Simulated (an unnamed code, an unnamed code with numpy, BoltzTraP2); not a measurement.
# How the level of theory moves the band edges of BP, part 2 of 2

Aim: how much do the gap and the masses of BP depend on the level of theory, and what does each level cost?

unnamed code; DFT LDA, scalar-relativistic, plane waves, PAW (the session's first sound run).

So far, gap on the ground-state mesh (eV): step 2 (run at the given cell, LDA) 1.19; step 5 (PBE, smearing width 0.01 eV, other band count) 1.24; step 6 (PBEsol, smearing width 0.01 eV) 1.13; step 7 (PBEsol, smearing width 0.01 eV, other band count) 1.13; step 8 (r2SCAN, cutoff 500 eV, smearing width 0.01 eV) 1.42.

### Step 10. Ground state, LDA with spin–orbit coupling

This step: DFT LDA, spin-orbit coupling, plane waves, PAW (unnamed code).

input.yaml reads:

```yaml
crystal:
  lattice:
    - [0.0, 2.269, 2.269]
    - [2.269, 0.0, 2.269]
    - [2.269, 2.269, 0.0]
  atoms:
    - { symbol: B, position: [0.0, 0.0, 0.0] }
    - { symbol: P, position: [0.75, 0.75, 0.75] }
kpoints:
  mp_grid: { grid: [10, 10, 10] }
hamiltonian:
  xc: lda
  pseudopotentials: { kind: paw_fr }
scf:
  occupations: { method: gaussian, width: 0.01 }
output:
  forces: true
  stress: true
  eigenvalues: true
  populations: true
magnetization:
  noncollinear: true
  spin_orbit: true
```

On the command line:

```console
$ dft run input.yaml --threads 4 --pin off --max-ram 9216MiB --backend cpu --events-out ev --progress --plain --runs-dir out
```

Numbers of over 12 decimals in the logs are rounded to 6 here.

Output:

```text
[...]
non-collinear run that drives no moment, with spin-orbit: no starting moment large enough to seed its density (crystal.atoms[].spin), no starting occupations that ask for one, no magnetisation constraint and no magnetic field, so the semilocal B_xc is pinned to zero
Crystal: 2 atoms, lattice volume = 23.363 Å³
Basis set: ecut = 420 eV, 459 PW (Γ)
[...]
k-point 2: bands = [... 4 lower, 8.1917, 8.1917, 8.2210, 8.2211, 13.0501, 13.0501, 13.5337, 13.5337, ... 4 higher]
  k-point 46: bands = [... 4 lower, 3.5040, 3.5277, 3.6788, 3.6790, 13.5880, 13.5929, 14.3665, 14.3672, ... 4 higher]
--- Löwdin populations: 2 sites ---
  site symbol       q [e]
     0      B      3.6821
     1      P      4.2570
  spilling = 0.007613 (of n_electrons = 8.000000)
[key lines of the parts left out:]
SCF converged after 7 iterations
Magnetization: |M| = 0.0000 μB,  M = (+0.0000, +0.0000, +0.0000) μB
Free energy (F): -876.628806 eV
Fermi energy:    9.655925 eV
P = ⅓ Tr σ = -5.2262 GPa (-52.262 kbar)
```

Run time: 1.6 s. Hardware: 4 threads of Arm Neoverse V2, shared host; peak memory 0.36 GiB.

This step gave:

| Property | Result |
| --- | --- |
| free energy | -876.6288 eV |
| pressure | -5.226 GPa |
| energy per atom | -438.3144 eV |
| gap on the ground-state mesh | 1.173 eV |
| direct gap on the ground-state mesh | 3.331 eV |

For the gap on the ground-state mesh, step 4 gave 1.24 eV; this run, with LDA spin-orbit, gives 1.17 eV.

### Step 11. Curvature at the band edges, LDA with spin–orbit coupling

input.yaml, the sections that differ from step 10:

```yaml
scf:
  occupations: { method: gaussian, width: 0.01 }
  n_extra_bands: 16
output:
  eigenvalues: true
  eigenstates:
    kpoints:
      - [0.0, 0.412618107, 0.412618107]
      - [0.0, 0.415507088, 0.415507088]
      - [0.002888981, 0.412618107, 0.415507088]
      - [0.002888981, 0.415507088, 0.412618107]
      - [0.002042818, 0.414660925, 0.416703743]
      - [-0.002042818, 0.414660925, 0.412618107]
      - [0.002042818, 0.416703743, 0.414660925]
      - [-0.002042818, 0.412618107, 0.414660925]
      [... 98 more points cut here ...]
checkpoint:
  read: start.run
  write: ck
  compress: false
  write_wavefunctions: false
  write_every: 100000
# crystal, kpoints, hamiltonian, magnetization: as in step 10
```

Output:

```text
[...]
Crystal: 2 atoms, lattice volume = 23.363 Å³
Basis set: ecut = 420 eV, 459 PW (Γ)
Bands: 24, of which v1, the nominal top of the filled ones, is band 8 counted from 1 (7 counted from 0)
Symmetry: 24 space group operations + 24 with time reversal
[...]
k-points: 47 of 1000 (time reversal used)
Projection manifold: j_resolved (fully-relativistic pseudo-atomic orbitals)
[...]
k-point 0: bands = [... 4 lower, 9.0692, 9.0692, 9.0692, 9.0692, 12.4001, 12.4001, 12.4476, 12.4476, ... 12 higher]
  k-point 1: bands = [... 4 lower, 8.7483, 8.7483, 8.7765, 8.7765, 12.8124, 12.8124, 12.8516, 12.8517, ... 12 higher]
  k-point 2: bands = [... 4 lower, 8.1917, 8.1917, 8.2210, 8.2211, 13.0501, 13.0501, 13.5337, 13.5337, ... 12 higher]
  k-point 46: bands = [... 4 lower, 3.5040, 3.5277, 3.6788, 3.6790, 13.5880, 13.5929, 14.3665, 14.3672, ... 12 higher]
[key lines of the parts left out:]
SCF converged after 3 iterations
Magnetization: |M| = 0.0000 μB,  M = (+0.0000, +0.0000, +0.0000) μB
Free energy (F): -876.628806 eV
Fermi energy:    9.655927 eV
```

It took 3.9 s on 4 threads; peak memory 0.35 GiB.

Numbers from this step:

```
gap                             : 1.170 eV
valence splittings              : 0.042 eV below the top, at the valence-band maximum
split-off energy at Γ           : 0.042 eV
least direct gap at the extrema : 3.331 eV
```

Principal masses from central differences at 0.008 and 0.03 1/Å; none where several bands meet, where no mass tensor could be fitted or where the gap at the point is too small for a parabola. Band extrema:

```
      band     point  k1      k2      k3  valleys in the zone  degeneracy  E - E_VBM (eV)  direct gap there (eV)  m1 (m_e)  m2 (m_e)  m3 (m_e)  DOS mass of one valley (m_e)  conductivity mass (m_e)  non-parabolicity (1/eV)
conduction  Γ-X 0.83   0  0.4126  0.4126                    6           2            1.17                  5.102     0.225     0.225      1.23                         0.396                    0.309                        -
   valence         Γ   0       0       0                    1           4               0                  3.331         -         -         -                             -                        -                        -
```

The gap goes from 1.18 eV at the first level to 1.17 eV, with spin–orbit coupling as the only change.

### Step 12. Ground state, r2SCAN with spin–orbit coupling

The same cell under r2SCAN with spin–orbit coupling, with the cutoff that its files recommend.

This step: DFT r2SCAN, spin-orbit coupling, plane waves, PAW (unnamed code).

input.yaml, the sections that differ from step 11:

```yaml
hamiltonian:
  xc: r2scan
  pseudopotentials: { kind: paw_fr }
scf:
  occupations: { method: gaussian, width: 0.01 }
output:
  forces: true
  stress: true
  eigenvalues: true
  populations: true
  write_density: true
  write_potential: true
  elf: true
  volumetric_format: npy
# crystal, kpoints, magnetization: as in step 11
# checkpoint: removed
```

Output:

```text
[...]
Crystal: 2 atoms, lattice volume = 23.363 Å³
Basis set: ecut = 500 eV, 609 PW (Γ), exchange–correlation on 96×96×96 points (64 copies of the dense FFT grid, shifted against one another)
Bands: 16, of which v1, the nominal top of the filled ones, is band 8 counted from 1 (7 counted from 0)
Symmetry: 24 space group operations + 24 with time reversal
[...]
k-point 2: bands = [... 4 lower, 8.3118, 8.3118, 8.3398, 8.3399, 13.5790, 13.5790, 14.0211, 14.0211, ... 4 higher]
  k-point 46: bands = [... 4 lower, 3.4288, 3.4518, 3.6121, 3.6123, 14.1865, 14.1917, 15.0247, 15.0253, ... 4 higher]
--- Löwdin populations: 2 sites ---
  site symbol       q [e]
     0      B      3.6869
     1      P      4.2468
  spilling = 0.008283 (of n_electrons = 8.000000)
[key lines of the parts left out:]
SCF converged after 7 iterations
Magnetization: |M| = 0.0000 μB,  M = (+0.0000, +0.0000, +0.0000) μB
Free energy (F): -916.440244 eV
Fermi energy:    9.949141 eV
P = ⅓ Tr σ = -0.1618 GPa (-1.618 kbar)
```

Run time: 3.1 s. Hardware: 4 threads; peak memory 0.43 GiB.

Numbers from this step:

| Item | Value |
| --- | --- |
| free energy | -916.4402 eV |
| pressure | -0.1618 GPa |
| energy per atom | -458.2201 eV |
| gap on the ground-state mesh | 1.403 eV |
| direct gap on the ground-state mesh | 3.558 eV |

Between step 8 and this run (r2SCAN spin-orbit) the value for the gap on the ground-state mesh moves from 1.42 eV to 1.40 eV.

### Step 13. Effective masses, r2SCAN with spin–orbit coupling

input.yaml, the sections that differ from step 12:

```yaml
scf:
  occupations: { method: gaussian, width: 0.01 }
  n_extra_bands: 16
output:
  eigenvalues: true
  eigenstates:
    kpoints:
      - [0.0, 0.414186917, 0.414186917]
      - [0.0, 0.417075898, 0.417075898]
      - [0.002888981, 0.414186917, 0.417075898]
      - [0.002888981, 0.417075898, 0.414186917]
      - [0.002042818, 0.416229735, 0.418272553]
      - [-0.002042818, 0.416229735, 0.414186917]
      - [0.002042818, 0.418272553, 0.416229735]
      - [-0.002042818, 0.414186917, 0.416229735]
      [... 98 more points cut here ...]
checkpoint:
  read: start.run
  write: ck
  compress: false
  write_wavefunctions: false
  write_every: 100000
# crystal, kpoints, hamiltonian, magnetization: as in step 12
```

Output:

```text
[...]
Crystal: 2 atoms, lattice volume = 23.363 Å³
Basis set: ecut = 500 eV, 609 PW (Γ), exchange–correlation on 96×96×96 points (64 copies of the dense FFT grid, shifted against one another)
Bands: 24, of which v1, the nominal top of the filled ones, is band 8 counted from 1 (7 counted from 0)
Symmetry: 24 space group operations + 24 with time reversal
[...]
k-point 0: bands = [... 4 lower, 9.2477, 9.2477, 9.2477, 9.2477, 12.8057, 12.8057, 12.8490, 12.8490, ... 12 higher]
  k-point 1: bands = [... 4 lower, 8.9072, 8.9072, 8.9342, 8.9343, 13.2511, 13.2511, 13.2833, 13.2834, ... 12 higher]
  k-point 2: bands = [... 4 lower, 8.3118, 8.3118, 8.3398, 8.3399, 13.5790, 13.5790, 14.0211, 14.0211, ... 12 higher]
  k-point 46: bands = [... 4 lower, 3.4288, 3.4518, 3.6121, 3.6123, 14.1865, 14.1917, 15.0247, 15.0253, ... 12 higher]
[key lines of the parts left out:]
SCF converged after 3 iterations
Magnetization: |M| = 0.0000 μB,  M = (+0.0000, +0.0000, +0.0000) μB
Free energy (F): -916.440244 eV
Fermi energy:    9.949157 eV
```

Run time: 6.3 s. Hardware: 4 threads; peak memory 0.43 GiB; 24 s of CPU time.

This step gave:

| Item | Value |
| --- | --- |
| gap | 1.398 eV |
| valence splittings | 0.0404 eV below the top, at the valence-band maximum |
| split-off energy at Γ | 0.0404 eV |
| least direct gap at the extrema | 3.558 eV |

Principal masses from central differences at 0.008 and 0.03 1/Å; none where several bands meet, where no mass tensor could be fitted or where the gap at the point is too small for a parabola. Band extrema:

```
      band     point  k1      k2      k3  valleys in the zone  degeneracy  E - E_VBM (eV)  direct gap there (eV)  m1 (m_e)  m2 (m_e)  m3 (m_e)  DOS mass of one valley (m_e)  conductivity mass (m_e)  non-parabolicity (1/eV)
conduction  Γ-X 0.83   0  0.4142  0.4142                    6           2           1.398                  5.579     0.219     0.219      1.29                         0.395                    0.302                        -
   valence         Γ   0       0       0                    1           4               0                  3.558         -         -         -                             -                        -                        -
```

The gap goes from 1.18 eV at the first level to 1.40 eV.

### Step 14. The levels side by side

This step: a comparison of the levels above (unnamed code with numpy post-processing).

Conductivity masses. Electrons: from the curvature at the edge. Holes: thermal values at 300 K, over all valleys and branches. CPU times add up the ground-state, band and mass runs of each level on shared hosts; where the first level's ground state is a relaxation, they do not compare like with like.

```
                           level  gap (eV)  VBM          CBM  electron conductivity mass (mₑ)  hole conductivity mass (mₑ)  CPU (s)
                        LDA, PAW     1.183    Γ  Γ–X at 0.83                            0.309                         0.34       17
                        PBE, PAW     1.239    Γ  Γ–X at 0.83                            0.312                        0.344       14
                     PBEsol, PAW     1.129    Γ  Γ–X at 0.83                            0.307                         0.34       14
                     r2SCAN, PAW     1.412    Γ  Γ–X at 0.83                            0.302                        0.334       22
   LDA, spin-orbit coupling, PAW     1.170    Γ  Γ–X at 0.83                            0.309                        0.384       60
r2SCAN, spin-orbit coupling, PAW     1.398    Γ  Γ–X at 0.83                            0.302                        0.359      102
```

### Step 15. Outcome

```json
{
 "LDA, PAW": "gap 1.18 eV, Γ to Γ–X at 0.83, electron conductivity mass 0.309 mₑ",
 "PBE, PAW": "gap 1.24 eV, Γ to Γ–X at 0.83, electron conductivity mass 0.312 mₑ",
 "PBEsol, PAW": "gap 1.13 eV, Γ to Γ–X at 0.83, electron conductivity mass 0.307 mₑ",
 "r2SCAN, PAW": "gap 1.41 eV, Γ to Γ–X at 0.83, electron conductivity mass 0.302 mₑ",
 "LDA, spin-orbit coupling, PAW": "gap 1.17 eV, Γ to Γ–X at 0.83, electron conductivity mass 0.309 mₑ",
 "r2SCAN, spin-orbit coupling, PAW": "gap 1.40 eV, Γ to Γ–X at 0.83, electron conductivity mass 0.302 mₑ"
}
```

The electron mass moves less than the gap (0.30 to 0.31 mₑ), so the choice among these levels matters little for it. At the common cell the levels leave pressures from -5.2 to 1.1 GPa; each relaxed on its own would give another gap. Spin–orbit coupling changes the gap by -0.01 eV. Every level here is semilocal, and such functionals tend to give gaps that are too small, so their spread is no measure of the error. All levels share one cell, so the differences come from the level of theory, with the cutoffs and files that go with it.

[Launcher and loader lines and one remark on files are left out of these logs.]

[Logs are printed without paths, hosts, clocks, repeated set-up lines and the standing remarks that a program may print on its own settings, such as how far it seeks lower states.]

[Hosts, paths, dates, database ids (printed as entryN), source tags and the programs' standing remarks are cut or masked in the printed files.]
